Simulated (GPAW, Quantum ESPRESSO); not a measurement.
# Si K ELNES/XANES of SiOs (Pm-3m) from DFT, part 2 of 2

Aim: the Si K edge of SiOs (Pm-3m) by two routes, a Lanczos recursion (XSpectra) and a sum over empty bands (GPAW), to see which features are robust.

Quantum ESPRESSO 7.5 and GPAW 26.7.0; core-hole supercells, plane-wave PAW LDA.

So far. Step 10 (Ground state of the crystal (GPAW)): The mesh shows no gap, so the system is treated as a metal and the core electron is put at the Fermi level (neutral cell). Step 11 (Spectrum without a core hole, Si atom 2 (GPAW)): Main maxima below 24 eV (height): 1.3 eV (0.98), 3.3 eV (0.91), 6.5 eV (2.28), 10.5 eV (1.22) and 13.0 eV (1.14). 

## (12) Reference energy of the supercell (GPAW)

Total energies of two programs can't be mixed, so the cell and mesh of GPAW's hole run get a reference energy of their own.

Contents of scf.py:

```python
import numpy as np
from ase import Atoms
from ase.parallel import parprint, paropen
from gpaw import GPAW, PW, FermiDirac, Mixer, MixerDif, setup_paths
from gpaw.test import gen
setup_paths.insert(0, '.')
gen('Si', name='nch1s', xcname='LDA', corehole=(1, 0, 0), write_xml=True)
from gpaw.mpi import world
world.barrier()

atoms = Atoms('Os8Si8',
    cell=[[5.875578, 0, 0],
     [0, 5.875578, 0],
     [0, 0, 5.875578]],
    scaled_positions=[[0, 0, 0],
     [0, 0, 0.5],
     [0, 0.5, 0],
     [0.5, 0, 0],
     [0, 0.5, 0.5],
     [0.5, 0, 0.5],
     [0.5, 0.5, 0],
     [0.5, 0.5, 0.5],
     [0.25, 0.25, 0.25],
     [0.25, 0.25, 0.75],
     [0.25, 0.75, 0.25],
     [0.75, 0.25, 0.25],
     [0.25, 0.75, 0.75],
     [0.75, 0.25, 0.75],
     [0.75, 0.75, 0.25],
     [0.75, 0.75, 0.75]],
    pbc=True)
atoms.calc = calc = GPAW(legacy_gpaw=True, mode=PW(500), xc='LDA', setups={8: 'nch1s'},
    kpts={'size': (4, 4, 4), 'gamma': True}, occupations=FermiDirac(0.1),
    charge=0, mixer=Mixer(0.1, 5, 50), maxiter=150,
    convergence={'density': 0.0001}, txt='scf.txt')
energy = atoms.get_potential_energy() + calc.get_reference_energy()
ef = calc.get_fermi_level()
out = dict(energy=energy, fermi=ef, forces=atoms.get_forces().tolist())
parprint(f'all-electron energy {energy:.4f} eV, Fermi level {ef:.4f} eV')
ev = np.array([[calc.get_eigenvalues(k, s) for k in range(len(calc.get_ibz_k_points()))] for s in range(calc.get_number_of_spins())])
out['homo'], out['lumo'], out['counts'] = ev[ev < ef].max(), ev[ev > ef].min(), sorted(set((ev < ef).sum((0, 2)).tolist()))
out['filled'] = (ev[:, 0] < ef).sum(1).tolist()
import json
with paropen('out.json', 'w') as f:
    json.dump(out, f)
```

The run is started by

```console
OMP_NUM_THREADS=1 mpirun -n 4 gpaw python scf.py
```

Reference energy: -3812282.101 eV with the cores included.

## (13) Spectrum with XCH, Si atom 2 (GPAW)

The holes are 5.9 Å apart. The excited electron is kept in the cell, where it fills the lowest empty states and screens the hole. After the field has converged, empty bands are computed with the density fixed and the dipole matrix elements are summed.

Contents of xas.py:

```python
import numpy as np
from ase import Atoms
from ase.parallel import parprint, paropen
from gpaw import GPAW, PW, FermiDirac, Mixer, MixerDif, setup_paths
from gpaw.test import gen
setup_paths.insert(0, '.')
gen('Si', name='fch1s', xcname='LDA', corehole=(1, 0, 1), write_xml=True)
from gpaw.mpi import world
world.barrier()

atoms = Atoms('Os8Si8',
    cell=[[5.875578, 0, 0],
     [0, 5.875578, 0],
     [0, 0, 5.875578]],
    scaled_positions=[[0, 0, 0],
     [0, 0, 0.5],
     [0, 0.5, 0],
     [0.5, 0, 0],
     [0, 0.5, 0.5],
     [0.5, 0, 0.5],
     [0.5, 0.5, 0],
     [0.5, 0.5, 0.5],
     [0.25, 0.25, 0.25],
     [0.25, 0.25, 0.75],
     [0.25, 0.75, 0.25],
     [0.75, 0.25, 0.25],
     [0.25, 0.75, 0.75],
     [0.75, 0.25, 0.75],
     [0.75, 0.75, 0.25],
     [0.75, 0.75, 0.75]],
    pbc=True)
atoms.calc = calc = GPAW(legacy_gpaw=True, mode=PW(500), xc='LDA', setups={8: 'fch1s'},
    kpts={'size': (4, 4, 4), 'gamma': True}, occupations=FermiDirac(0.1),
    charge=-1, mixer=Mixer(0.1, 5, 50), maxiter=150,
    convergence={'density': 0.0001}, txt='scf.txt')
energy = atoms.get_potential_energy() + calc.get_reference_energy()
ef = calc.get_fermi_level()
out = dict(energy=energy, fermi=ef, forces=atoms.get_forces().tolist())
parprint(f'all-electron energy {energy:.4f} eV, Fermi level {ef:.4f} eV')
ev = np.array([[calc.get_eigenvalues(k, s) for k in range(len(calc.get_ibz_k_points()))] for s in range(calc.get_number_of_spins())])
out['homo'], out['lumo'], out['counts'] = ev[ev < ef].max(), ev[ev > ef].min(), sorted(set((ev < ef).sum((0, 2)).tolist()))
out['filled'] = (ev[:, 0] < ef).sum(1).tolist()

from ase.units import Ha
from gpaw.xas import dipole_matrix_elements
nb = int(calc.get_number_of_electrons() / 2) + 163
top, nb = nb, nb + 8 + nb // 12
nscf = calc.fixed_density(kpts={'size': (5, 5, 5), 'gamma': True}, nbands=nb,
    convergence={'bands': top, 'eigenstates': 1e-5}, maxiter=60, txt='nscf.txt')
cell = atoms.cell.array
ops = [cell.T @ U.T @ np.linalg.inv(cell.T) for U in nscf.wfs.kd.symmetry.op_scc]
E = np.arange(-6, 34, 0.1)
fwhm = np.interp(E, [4, 25], [0.9, 3.5])
Y, X, zero, highest = 0, 0, 1e9, 1e9
for spin in range(nscf.get_number_of_spins()):
    wfs = nscf.wfs
    A = dipole_matrix_elements(wfs.setups[8])
    eps = np.zeros((wfs.kd.nibzkpts, nb))
    d = np.zeros((3, A.shape[1], wfs.kd.nibzkpts, nb), complex)
    for kpt in wfs.kpt_u:
        if kpt.s == spin and 8 in kpt.P_ani:
            eps[kpt.k] = kpt.eps_n * Ha
            d[:, :, kpt.k] = (kpt.weight * wfs.nspins / 2) ** 0.5 * np.inner(A, kpt.P_ani[8])
    world.sum(eps)
    world.sum(d)
    T = np.einsum('amkn,bmkn->abkn', d, d.conj()).real
    T = sum(np.einsum('ai,ijkn,bj->abkn', R, T, R) for R in ops) / len(ops)
    empty = eps > ef
    zero, highest = min(zero, eps[empty].min()), min(highest, eps[:, top - 1].min())
    lines = [(eps, T, empty)] if spin == 0 else lines + [(eps, T, empty)]
for eps, T, empty in lines:
    f = np.einsum('aakn->akn', T).reshape(3, -1)
    x = eps.ravel() - zero
    w = np.interp(x, E, fwhm) / 2.35482
    g = np.exp(-0.5 * ((E[:, None] - x) / w) ** 2) / (w * (2 * np.pi) ** 0.5)
    Y = Y + (f * empty.ravel()) @ g.T
    X = X + (f * ~empty.ravel()) @ g.T
out.update(E=E.round(2).tolist(), xas=Y.tolist(), xes=X.tolist(), zero=zero, valid=highest - zero, nk=len(eps), nb=nb)
for i in range(0, len(E), 10):
    parprint(f'{E[i]:7.2f}', *(f'{v:10.3e}' for v in Y[:, i]))
import json
with paropen('out.json', 'w') as f:
    json.dump(out, f)
```

The run is started by

```console
OMP_NUM_THREADS=1 mpirun -n 4 gpaw python xas.py
```

The Si K spectrum, Si atom 2, excited-electron core hole (neutral cell) (energy from the lowest empty level; intensity scaled to a mean of 1 over the first 20 eV):

```
E (eV)  intensity
  -2.0       0.00
  -1.5       0.00
  -1.0       0.00
  -0.5       0.08
   0.0       0.40
   0.5       0.94
   1.0       1.63
   1.5       1.61
   2.0       1.37
   2.5       1.47
   3.0       1.26
   3.5       1.48
   4.0       1.91
   4.5       1.92
   5.0       1.96
   5.5       1.82
   6.0       1.72
   6.5       1.55
   7.0       1.13
   7.5       0.76
   8.0       0.60
   8.5       0.68
   9.0       0.85
   9.5       0.97
  10.0       1.02
  10.5       0.99
  11.0       0.94
  11.5       0.92
  12.0       0.94
  12.5       0.92
  13.0       0.86
  13.5       0.80
  14.0       0.76
  14.5       0.74
  15.0       0.71
  15.5       0.67
  16.0       0.62
  16.5       0.58
  17.0       0.54
  17.5       0.49
  18.0       0.43
  18.5       0.36
  19.0       0.31
  19.5       0.27
  20.0       0.25
  20.5       0.26
  21.0       0.31
  21.5       0.38
  22.0       0.48
  22.5       0.60
  23.0       0.73
  23.5       0.84
  24.0       0.94
  24.5       1.01
  25.0       1.05
  25.5       1.06
  26.0       1.05
  26.5       1.02
  27.0       0.98
  27.5       0.94
  28.0       0.92
  28.5       0.90
  29.0       0.88
  29.5       0.86
  30.0       0.83
  30.5       0.81
  31.0       0.78
  31.5       0.77
  32.0       0.76
```

Main maxima below 24 eV (height): 1.2 eV (1.74), 2.5 eV (1.47), 5.0 eV (1.96) and 10.1 eV (1.02). 

The total-energy difference is 1844.36 eV. With the free-atom term of -14.86 eV for this edge, the photon energy is 1829.50 eV.

## (14) The two programs side by side

The line shapes differ (Lorentzian half width 0.4 eV up to 4 eV, rising linearly to 1.75 eV at 25 eV (not a setting of the program: the run's 0.4 eV curve was folded afterwards with a further Lorentzian above 4 eV), against Gaussian full width 0.9 eV up to 4 eV, rising linearly to 3.5 eV at 25 eV), so both get a further Gaussian of 1.5 eV full width before they are compared; the Lorentzian tails remain.

```
E (eV)  XSpectra  GPAW
 -2.00      0.10  0.00
 -1.25      0.18  0.04
 -0.50      0.38  0.24
  0.25      0.77  0.74
  1.00      1.18  1.29
  1.75      1.35  1.46
  2.50      1.39  1.42
  3.25      1.51  1.50
  4.00      1.70  1.75
  4.75      1.76  1.88
  5.50      1.64  1.80
  6.25      1.43  1.56
  7.00      1.13  1.16
  7.75      0.91  0.81
  8.50      0.88  0.76
  9.25      0.93  0.88
 10.00      0.97  0.97
 10.75      0.95  0.96
 11.50      0.93  0.93
 12.25      0.90  0.91
 13.00      0.85  0.86
 13.75      0.80  0.79
 14.50      0.75  0.74
 15.25      0.71  0.69
 16.00      0.65  0.62
 16.75      0.61  0.56
 17.50      0.56  0.48
 18.25      0.51  0.40
 19.00      0.48  0.32
 19.75      0.47  0.28
 20.50      0.49  0.29
 21.25      0.55  0.36
 22.00      0.65  0.50
 22.75      0.77  0.66
 23.50      0.88  0.83
 24.25      0.96  0.96
 25.00      0.99  1.03
 25.75      0.99  1.04
 26.50      0.98  1.01
 27.25      0.97  0.96
 28.00      0.96  0.92
 28.75      0.96  0.89
 29.50      0.95  0.86
 30.25      0.93  0.82
 31.00      0.92  0.79
 31.75      0.91  0.77
```

```
                                                                          XSpectra        GPAW
                                                k mesh of the spectrum       5×5×5       5×5×5
                                                           cutoff (eV)         735         500
highest intensity below 16 eV after the common broadening, eV (height)  4.6 (1.76)  4.8 (1.88)
                                    zero, corrected photon energy (eV)      1829.6      1829.5
                                    core time, hole field and spectrum      24 min           -
```

## (15) With and without the hole

XSpectra's curves. Both curves are counted from their own zero, so only the shift of weight within the empty states shows.

```
E (eV)  no hole   XCH
  -2.0     0.05  0.08
  -1.0     0.08  0.14
   0.0     0.24  0.54
   1.0     0.66  1.39
   2.0     0.76  1.33
   3.0     0.77  1.26
   4.0     0.86  1.73
   5.0     1.17  1.84
   6.0     1.64  1.69
   7.0     1.97  1.11
   8.0     1.01  0.69
   9.0     0.82  1.01
  10.0     1.13  1.12
  11.0     1.30  0.87
  12.0     1.00  1.13
  13.0     1.25  0.88
  14.0     1.08  0.74
  15.0     1.11  0.78
  16.0     0.99  0.63
  17.0     0.83  0.66
  18.0     0.65  0.46
  19.0     0.54  0.38
  20.0     0.44  0.29
  21.0     0.32  0.32
  22.0     0.40  0.60
  23.0     0.46  0.90
  24.0     0.67  1.27
  25.0     1.21  1.19
  26.0     1.42  1.29
  27.0     1.18  1.02
  28.0     0.89  0.91
  29.0     1.16  1.26
  30.0     1.33  0.96
  31.0     1.02  1.02
  32.0     1.15  0.93
```

With each curve scaled to its own mean, the area from −2 to 6 eV with the hole is 9.0 against 5.5, and the centre of weight from −1 to 20 eV moves by -1.6 eV: the hole pulls the absorber's empty states down.

## (16) Results

```json
{
 "absorber and edge": "Si K, atom 2 of the ground-state input (counted from 1)",
 "surroundings": "8 Os at 2.54 Å and 6 Si at 2.94 Å (cube and octahedron, as in bcc, site symmetry m-3m)",
 "highest intensity below 16 eV (XSpectra, narrow line)": "5.0 eV above the zero, height 1.85",
 "photon energy of the zero, with the added terms": "1829.6 eV (raw 1844.5 eV; LDA puts this hole about 8 eV below PBE, itself good to a few eV)"
}
```

In words: The two programs agree closely: 8 % r.m.s. remains over the first 14 eV after a relative shift of 0.0 eV, and their photon-energy zeros differ by 0.2 eV. In XSpectra the Si K edge of atom 2, with 8 Os at 2.54 Å and 6 Si at 2.94 Å (cube and octahedron, as in bcc, site symmetry m-3m), has its highest intensity of the first 16 eV at 5.0 eV above the zero, near 1835 eV in photon energy (LDA puts this hole about 8 eV below PBE, itself good to a few eV), 1.8 times the mean level of the first 20 eV (Lorentzian half width 0.4 eV). In XSpectra: With each curve scaled to its own mean, the area from −2 to 6 eV with the hole is 9.0 against 5.5, and the centre of weight from −1 to 20 eV moves by -1.6 eV: the hole pulls the absorber's empty states down. In GPAW: With each curve scaled to its own mean, the area from −2 to 6 eV with the hole is 9.4 against 5.9, and the centre of weight from −1 to 20 eV moves by -1.5 eV: the hole pulls the absorber's empty states down. 3 further runs of this session are left out of this account as redundant. The holes are only 5.9 Å apart, so the shape is probably not converged with cell size; no larger cell was run here. Lifetime broadening is put in by hand, and intensities beyond about 20 eV depend on it and on the partial waves. The structure is a computed Materials Project entry and may be a hypothetical form.

[Logs are printed without paths, hosts, clocks, repeated set-up lines and the standing remarks that a program may print on its own settings, such as how far it seeks lower states.]

[Hosts, paths, dates, database ids (printed as entryN), source tags and the programs' standing remarks are cut or masked in the printed files.]

[Lists of maxima count a maximum above −3 eV only where it reaches 4 % of the highest in the window and stands out from its surroundings by 2 % of it (1.5 % where it reaches 55 %); shoulders and weaker maxima are passed over, and of the rest the first, up to two pre-edge ones and the few strongest are named.]
